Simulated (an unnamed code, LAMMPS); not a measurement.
# An extra electron or hole in a frame of amorphous poly(vinyl chloride) (as short chains C22Cl10H36) from 300 K (136 atoms)

Aim: add and remove one electron in a frame of amorphous poly(vinyl chloride) (as short chains C22Cl10H36) from 300 K (136 atoms), with atoms held and relaxed, and read trapping energy and localisation.

Method: Kohn-Sham DFT, PBE+D4, PAW (set soft_2), plane waves, in the unnamed code.

**1. The structure**

The cell holds 136 atoms: 44 C, 20 Cl and 72 H. Its edges and angles: a = 11.638 Å, b = 11.638 Å, c = 11.638 Å, α = 90.0°, β = 90.0°, γ = 90.0°. 2 poly(vinyl chloride) chains of 10 units with methyl end groups placed at random, at 1.38 g/cm³; overlaps pushed apart, then 20 ps at 800 K with MMFF94 bonds, angles, torsions, charges and radii (Halgren, J. Comput. Chem. 17, 490 (1996)) in harmonic and 12-6 forms. Snapshot after 30 ps at 300 K and fixed volume.

Limits known from the start: The network of contacts between molecules at the start is that of the classical potential that made the cell, and needn't be the one that DFT or experiment would give. Sampling is at Γ alone, for a cell whose shortest periodic width is 12 Å.

**2. Single point at the start**

The forces at the start show how far the geometry lies from a minimum of this functional.

Contents of input.yaml:

```yaml
crystal:
  lattice:
    - [11.63823, 0.0, 0.0]
    - [0.0, 11.63823, 0.0]
    - [0.0, 0.0, 11.63823]
  atoms:
    - { symbol: C, position: [0.97614, 0.5504, 0.81481] }
    - { symbol: C, position: [0.87788, 0.63262, 0.80483] }
    - { symbol: C, position: [0.88554, 0.71745, 0.7016] }
    - { symbol: Cl, position: [0.0061, 0.80321, 0.71629] }
    - { symbol: C, position: [0.8916, 0.66206, 0.58241] }
    - { symbol: C, position: [0.79872, 0.574, 0.55996] }
    - { symbol: Cl, position: [0.67044, 0.65591, 0.56093] }
    - { symbol: C, position: [0.80376, 0.51649, 0.44016] }
    - { symbol: C, position: [0.91554, 0.47383, 0.39487] }
    - { symbol: Cl, position: [0.00059, 0.39696, 0.50514] }
    - { symbol: C, position: [0.89644, 0.39644, 0.28782] }
    - { symbol: C, position: [0.00562, 0.36093, 0.22769] }
    - { symbol: Cl, position: [0.06484, 0.47796, 0.15268] }
    - { symbol: C, position: [0.99908, 0.25434, 0.14784] }
    - { symbol: C, position: [0.90726, 0.25833, 0.05042] }
    - { symbol: Cl, position: [0.76804, 0.23192, 0.08865] }
    - { symbol: C, position: [0.93837, 0.17124, 0.95742] }
    - { symbol: C, position: [0.89692, 0.19496, 0.83287] }
    - { symbol: Cl, position: [0.7608, 0.2685, 0.82208] }
    - { symbol: C, position: [0.89997, 0.08749, 0.75982] }
    - { symbol: C, position: [0.90956, 0.09966, 0.62886] }
    - { symbol: Cl, position: [0.81918, 0.20556, 0.56503] }
    - { symbol: C, position: [0.03261, 0.1083, 0.59087] }
    - { symbol: C, position: [0.05126, 0.09178, 0.46051] }
    - { symbol: Cl, position: [0.18771, 0.14348, 0.42001] }
    - { symbol: C, position: [0.04043, 0.96328, 0.41708] }
    - { symbol: C, position: [0.02201, 0.96346, 0.28786] }
    - { symbol: Cl, position: [0.87049, 0.98066, 0.26282] }
    - { symbol: C, position: [0.05436, 0.84223, 0.23563] }
    - { symbol: C, position: [0.04908, 0.85454, 0.10844] }
    - { symbol: Cl, position: [0.15167, 0.94967, 0.05651] }
    - { symbol: C, position: [0.06751, 0.74386, 0.04043] }
    [... 98 atom lines left out ...]
    - { symbol: H, position: [0.54395, 0.87174, 0.68784] }
    - { symbol: H, position: [0.45998, 0.85325, 0.57823] }
    - { symbol: H, position: [0.59427, 0.07376, 0.62995] }
    - { symbol: H, position: [0.41354, 0.1229, 0.54171] }
    - { symbol: H, position: [0.42105, 0.00823, 0.44009] }
    - { symbol: H, position: [0.5238, 0.12707, 0.43286] }
kpoints:
  mp_grid: { grid: [1, 1, 1] }
hamiltonian:
  xc: pbe
  dispersion: d4
scf:
  occupations: { method: fixed }
output:
  forces: true
```

Started as:

```console
> dft run input.yaml --threads 4 --pin off --max-ram 8192MiB --backend cpu --events-out ev --progress --plain --runs-dir out
```

Numbers of over 12 decimals in the logs are rounded to 6 here.

The program printed:

```text
[...]
Pseudopotentials: kind: paw
Pseudopotential: C, paw, valence charge 4, recommended cutoff 420 eV (normal), C.paw
Pseudopotential: Cl, paw, valence charge 7, recommended cutoff 420 eV (normal), Cl.paw
Pseudopotential: H, paw, valence charge 1, recommended cutoff 420 eV (normal), H.paw
[...]
Crystal: 136 atoms, lattice volume = 1576.380 Å³
Basis set: ecut = 420 eV, 31031 PW (Γ), exchange–correlation on 160×160×160 points (8 copies of the dense FFT grid, shifted against one another)
Bands: 330, of which v1, the nominal top of the filled ones, is band 194 counted from 1 (193 counted from 0)
Symmetry: 1 space group operations
Space group: P1 (ITA 1), of the structure as read, at distance tolerance 1.2e-4 Å
k-points: 1
[...]
Initial density: superposition of atomic densities (neutral atoms: chi_scale 0, normalization atom), corrected by the library's trained network
Initial wavefunctions: pseudopotential atomic-orbital guess
[...]
SCF iter   1: F=—  HF=-33802.257753 eV  |F-HF|=—  |Δ(HF+E_count)|=         —  Δρ=3.48e-3  dr2=2.55e-1  ethr=1.77e-3  ⟨swp⟩=5.0  Hψ=1030  notcnv=0  defer=132
preconditioner: auto → Resta (q_TF=auto, 2.160 Å⁻¹)  ε∞=2.5  [insulator: Δε(μ)=4.916 eV  Ē_g=14.933 eV  n_scr=256 (ndim 8)  ℏωp=18.4 eV  f_vac=0.178  ε∞_Penn≈2.5]
SCF iter   2: F=—  HF=-33802.221331 eV  |F-HF|=—  |Δ(HF+E_count)|=   3.64e-2  Δρ=1.58e-3  dr2=4.17e-2  ethr=6.58e-5  ⟨swp⟩=2.0  Hψ=425  notcnv=0  defer=134
SCF iter   3: F=—  HF=-33802.229274 eV  |F-HF|=—  |Δ(HF+E_count)|=   7.94e-3  Δρ=5.44e-4  dr2=6.67e-3  ethr=1.07e-5  ⟨swp⟩=3.0  Hψ=337  notcnv=0  defer=55
automatic band count: iteration 3 solves 251 bands in place of 330: the levels show a gap, and the empty bands left out lie too high to hold charge; the band table lists the bands solved (type scf.n_extra_bands for more)
SCF iter   4: F=—  HF=-33802.231236 eV  |F-HF|=—  |Δ(HF+E_count)|=   1.96e-3  Δρ=1.53e-4  dr2=6.09e-4  ethr=1.72e-6  ⟨swp⟩=3.0  Hψ=354  notcnv=0  defer=55
SCF iter   5: F=—  HF=-33802.231466 eV  |F-HF|=—  |Δ(HF+E_count)|=   2.30e-4  Δρ=6.33e-5  dr2=8.33e-5  ethr=1.57e-7  ⟨swp⟩=2.0  Hψ=392  notcnv=0  defer=55
SCF iter   6: F=—  HF=-33802.231684 eV  |F-HF|=—  |Δ(HF+E_count)|=   2.17e-4  Δρ=1.88e-5  dr2=6.56e-6  ethr=2.15e-8  ⟨swp⟩=2.0  Hψ=427  notcnv=0  defer=55
SCF iter   7: F=—  HF=-33802.231686 eV  |F-HF|=—  |Δ(HF+E_count)|=   2.50e-6  Δρ=5.42e-6  dr2=4.87e-7  ethr=1.69e-9  ⟨swp⟩=2.0  Hψ=383  notcnv=0  defer=55
SCF iter   8: F=-33802.231687 eV  HF=-33802.231687 eV  |F-HF|=1.10e-9  |Δ(HF+E_count)|=   4.34e-7  Δρ=1.76e-6  dr2=6.01e-8  ethr=2.58e-11  ⟨swp⟩=4.0  Hψ=837  notcnv=0
SCF 1 converged in 8 iterations: F = -33802.231687 eV  dr2 = 6.01e-8
[...]
SCF converged after 8 iterations
Free energy (F): -33802.231687 eV
Harris-Foulkes:  -33802.231687 eV  (|F-HF|=1.10e-9)
Internal energy: -33802.231687 eV  (E = F + TS)
E sigma→0 (E₀):  -33802.231687 eV
Fermi energy:    0.101462 eV
--- Per-component energies (eV) ---
[...]
Σ components = -33802.231687   (vs F -33802.231687, Δ=0.00e0)
--- Forces (eV/Å), atoms counted from 1 ---
  atom   1  C     -0.49294443     0.69298610     0.87789045
  atom   2  C     -1.51049003    -0.11218466    -1.72395693
  atom   3  C     -1.66375737    -0.59921909     0.62808496
  atom   4  Cl     1.72045734     1.09606384     0.15761841
[...]
atom 136  H     -0.86156391    -0.01926062     0.42338927
  max |Σ_I F_I| component: 9.06e-5 eV/Å
```

Elapsed: 6.9 s, on 4 threads of Intel Xeon 6975P-C (Granite Rapids), shared host; peak memory 1.7 GiB.

The column dr2 measures how far the density is from self-consistency, as an energy; F and HF (Harris–Foulkes) agree once it is small.

The r.m.s. force at the start is 0.93 eV/Å.

**3. Relaxation**

The atoms are relaxed in the fixed cell, aiming at the force tolerance of the input.

Contents of input.yaml:

```yaml
crystal:
  lattice:
    - [11.63823, 0.0, 0.0]
    - [0.0, 11.63823, 0.0]
    - [0.0, 0.0, 11.63823]
  atoms:
    [... the 136 atom lines of step 2 ...]
kpoints:
  mp_grid: { grid: [1, 1, 1] }
hamiltonian:
  xc: pbe
  dispersion: d4
scf:
  occupations: { method: fixed }
output:
  forces: true
relax:
  f_tol: 0.05
  max_steps: 120
```

The program printed:

```text
[...]
Crystal: 136 atoms, lattice volume = 1576.380 Å³
Basis set: ecut = 420 eV, 31031 PW (Γ), exchange–correlation on 160×160×160 points (8 copies of the dense FFT grid, shifted against one another)
Bands: 330, of which v1, the nominal top of the filled ones, is band 194 counted from 1 (193 counted from 0)
Symmetry: 1 space group operations
[...]
k-points: 1
[...]
SCF iter   1: F=—  HF=-33802.257752 eV  |F-HF|=—  |Δ(HF+E_count)|=         —  Δρ=3.48e-3  dr2=2.55e-1  ethr=1.77e-3  ⟨swp⟩=5.0  Hψ=1030  notcnv=0  defer=132
[...]
SCF iter   6: F=-33802.231685 eV  HF=-33802.231684 eV  |F-HF|=8.79e-7  |Δ(HF+E_count)|=   1.56e-5  Δρ=1.86e-5  dr2=6.41e-6  ethr=1.61e-8  ⟨swp⟩=4.0  Hψ=736  notcnv=0
SCF 1 converged in 6 iterations: F = -33802.231685 eV  dr2 = 6.41e-6
[...]
relax step   1: F+E_penalty+E_count = -33802.23168477 eV  Δ(F+E_penalty+E_count) = +0.000e0 eV  max|allowed force component| = 3.026e0 eV/Å  Δτ_max = 0.0000 Å  (6 SCF iters, dr2 threshold 6.25e-5 eV, accepted)
[... from here on, the SCF cycles and remarks between the steps are left out ...]
relax step   2: F+E_penalty+E_count = -33807.02578763 eV  Δ(F+E_penalty+E_count) = -4.794e0 eV  max|allowed force component| = 1.507e0 eV/Å  Δτ_max = 0.1946 Å  (6 SCF iters, dr2 threshold 1.00e-4 eV, accepted)
relax step   3: F+E_penalty+E_count = -33807.92998892 eV  Δ(F+E_penalty+E_count) = -9.042e-1 eV  max|allowed force component| = 6.498e-1 eV/Å  Δτ_max = 0.1940 Å  (6 SCF iters, dr2 threshold 1.00e-4 eV, accepted)
relax step   4: F+E_penalty+E_count = -33808.20918018 eV  Δ(F+E_penalty+E_count) = -2.792e-1 eV  max|allowed force component| = 2.421e-1 eV/Å  Δτ_max = 0.2000 Å  (6 SCF iters, dr2 threshold 7.85e-5 eV, accepted)
relax step   5: F+E_penalty+E_count = -33808.33207986 eV  Δ(F+E_penalty+E_count) = -1.229e-1 eV  max|allowed force component| = 1.169e-1 eV/Å  Δτ_max = 0.1945 Å  (7 SCF iters, dr2 threshold 8.13e-6 eV, accepted)
relax step   6: F+E_penalty+E_count = -33808.38009179 eV  Δ(F+E_penalty+E_count) = -4.801e-2 eV  max|allowed force component| = 1.552e-1 eV/Å  Δτ_max = 0.1911 Å  (9 SCF iters, accepted)
relax step   7: F+E_penalty+E_count = -33808.40533584 eV  Δ(F+E_penalty+E_count) = -2.524e-2 eV  max|allowed force component| = 1.427e-1 eV/Å  Δτ_max = 0.1356 Å  (7 SCF iters, dr2 threshold 5.62e-6 eV, accepted)
relax step   8: F+E_penalty+E_count = -33808.43154782 eV  Δ(F+E_penalty+E_count) = -2.621e-2 eV  max|allowed force component| = 9.667e-2 eV/Å  Δτ_max = 0.0833 Å  (6 SCF iters, dr2 threshold 1.72e-5 eV, accepted)
relax step   9: F+E_penalty+E_count = -33808.44475235 eV  Δ(F+E_penalty+E_count) = -1.320e-2 eV  max|allowed force component| = 5.207e-2 eV/Å  Δτ_max = 0.0696 Å  (6 SCF iters, dr2 threshold 4.29e-6 eV, accepted)
relax step  10: F+E_penalty+E_count = -33808.45363644 eV  Δ(F+E_penalty+E_count) = -8.884e-3 eV  max|allowed force component| = 5.646e-2 eV/Å  Δτ_max = 0.0763 Å  (8 SCF iters, accepted)
relax step  11: F+E_penalty+E_count = -33808.46236481 eV  Δ(F+E_penalty+E_count) = -8.728e-3 eV  max|allowed force component| = 7.795e-2 eV/Å  Δτ_max = 0.1378 Å  (8 SCF iters, accepted)
relax step  12: F+E_penalty+E_count = -33808.46798379 eV  Δ(F+E_penalty+E_count) = -5.619e-3 eV  max|allowed force component| = 7.707e-2 eV/Å  Δτ_max = 0.0730 Å  (6 SCF iters, dr2 threshold 6.08e-6 eV, accepted)
relax step  13: F+E_penalty+E_count = -33808.47707307 eV  Δ(F+E_penalty+E_count) = -9.089e-3 eV  max|allowed force component| = 5.612e-2 eV/Å  Δτ_max = 0.1311 Å  (7 SCF iters, dr2 threshold 5.81e-6 eV, accepted)
relax step  14: F+E_penalty+E_count = -33808.48277587 eV  Δ(F+E_penalty+E_count) = -5.703e-3 eV  max|allowed force component| = 5.738e-2 eV/Å  Δτ_max = 0.0750 Å  (8 SCF iters, accepted)
relax step  15: F+E_penalty+E_count = -33808.48858087 eV  Δ(F+E_penalty+E_count) = -5.805e-3 eV  max|allowed force component| = 7.971e-2 eV/Å  Δτ_max = 0.1554 Å  (8 SCF iters, accepted)
relax step  16: F+E_penalty+E_count = -33808.49092227 eV  Δ(F+E_penalty+E_count) = -2.341e-3 eV  max|allowed force component| = 1.104e-1 eV/Å  Δτ_max = 0.0812 Å  (6 SCF iters, dr2 threshold 6.35e-6 eV, accepted)
relax step  17: F+E_penalty+E_count = -33808.49694283 eV  Δ(F+E_penalty+E_count) = -6.021e-3 eV  max|allowed force component| = 5.869e-2 eV/Å  Δτ_max = 0.0546 Å  (5 SCF iters, dr2 threshold 1.22e-5 eV, accepted)
relax step  18: F+E_penalty+E_count = -33808.49722735 eV  Δ(F+E_penalty+E_count) = -2.845e-4 eV  max|allowed force component| = 5.017e-2 eV/Å  Δτ_max = 0.0621 Å  (7 SCF iters, accepted)
relax step  19: F+E_penalty+E_count = -33808.50018903 eV  Δ(F+E_penalty+E_count) = -2.962e-3 eV  max|allowed force component| = 2.659e-2 eV/Å  Δτ_max = 0.0367 Å  (7 SCF iters, accepted)
SCF converged after 7 iterations
Free energy (F): -33808.500189 eV
[...]
Internal energy: -33808.500189 eV  (E = F + TS)
E sigma→0 (E₀):  -33808.500189 eV
Fermi energy:    -0.118217 eV
[...]
Σ components = -33808.500189   (vs F -33808.500189, Δ=0.00e0)
--- Forces (eV/Å), atoms counted from 1 ---
  atom   1  C     -0.00460438    -0.00873901    -0.00115055
  atom   2  C      0.02098206     0.00611266     0.00082978
  atom   3  C     -0.01027745    -0.00828808     0.00565052
  atom   4  Cl    -0.00403619     0.00565705    -0.00413815
[...]
atom 136  H      0.00151237     0.00499352     0.00032733
  max |Σ_I F_I| component: 1.17e-4 eV/Å
--- Relaxed structure (19 steps of the walk, 19 accepted, 0 SCFs on fresh bases) ---
  F+E_penalty+E_count = -33808.50018903 eV   max|allowed force component| = 2.659e-2 eV/Å
  atoms:
    - { symbol: C, position: [1.016388, 0.524816, 0.795611] }
    - { symbol: C, position: [0.904665, 0.592924, 0.801356] }
    - { symbol: C, position: [0.884650, 0.678387, 0.704337] }
    - { symbol: Cl, position: [-0.00850267, 0.792699, 0.712743] }
[...]
- { symbol: H, position: [0.569515, 0.120477, 0.464860] }
```

Run time: 92 s. Hardware: 4 threads; peak memory 1.7 GiB; 5.7 min of CPU time.

The relaxation converged after 19 steps, 6.27 eV below its start, with a largest force component of 0.027 eV/Å.

(Part 1 of 5 ends here.)

[Logs are printed without paths, hosts, clocks, repeated set-up lines and the standing remarks that a program may print on its own settings, such as how far it seeks lower states.]

[Hosts, paths, dates, database ids (printed as entryN), source tags and the programs' standing remarks are cut or masked in the printed files.]

[The MMFF94 radii named for the starting cell were scaled by 0.96; in molecules described by MMFF94, hydrogen bound to N, O or S took a small fixed 12-6 site in their place.]
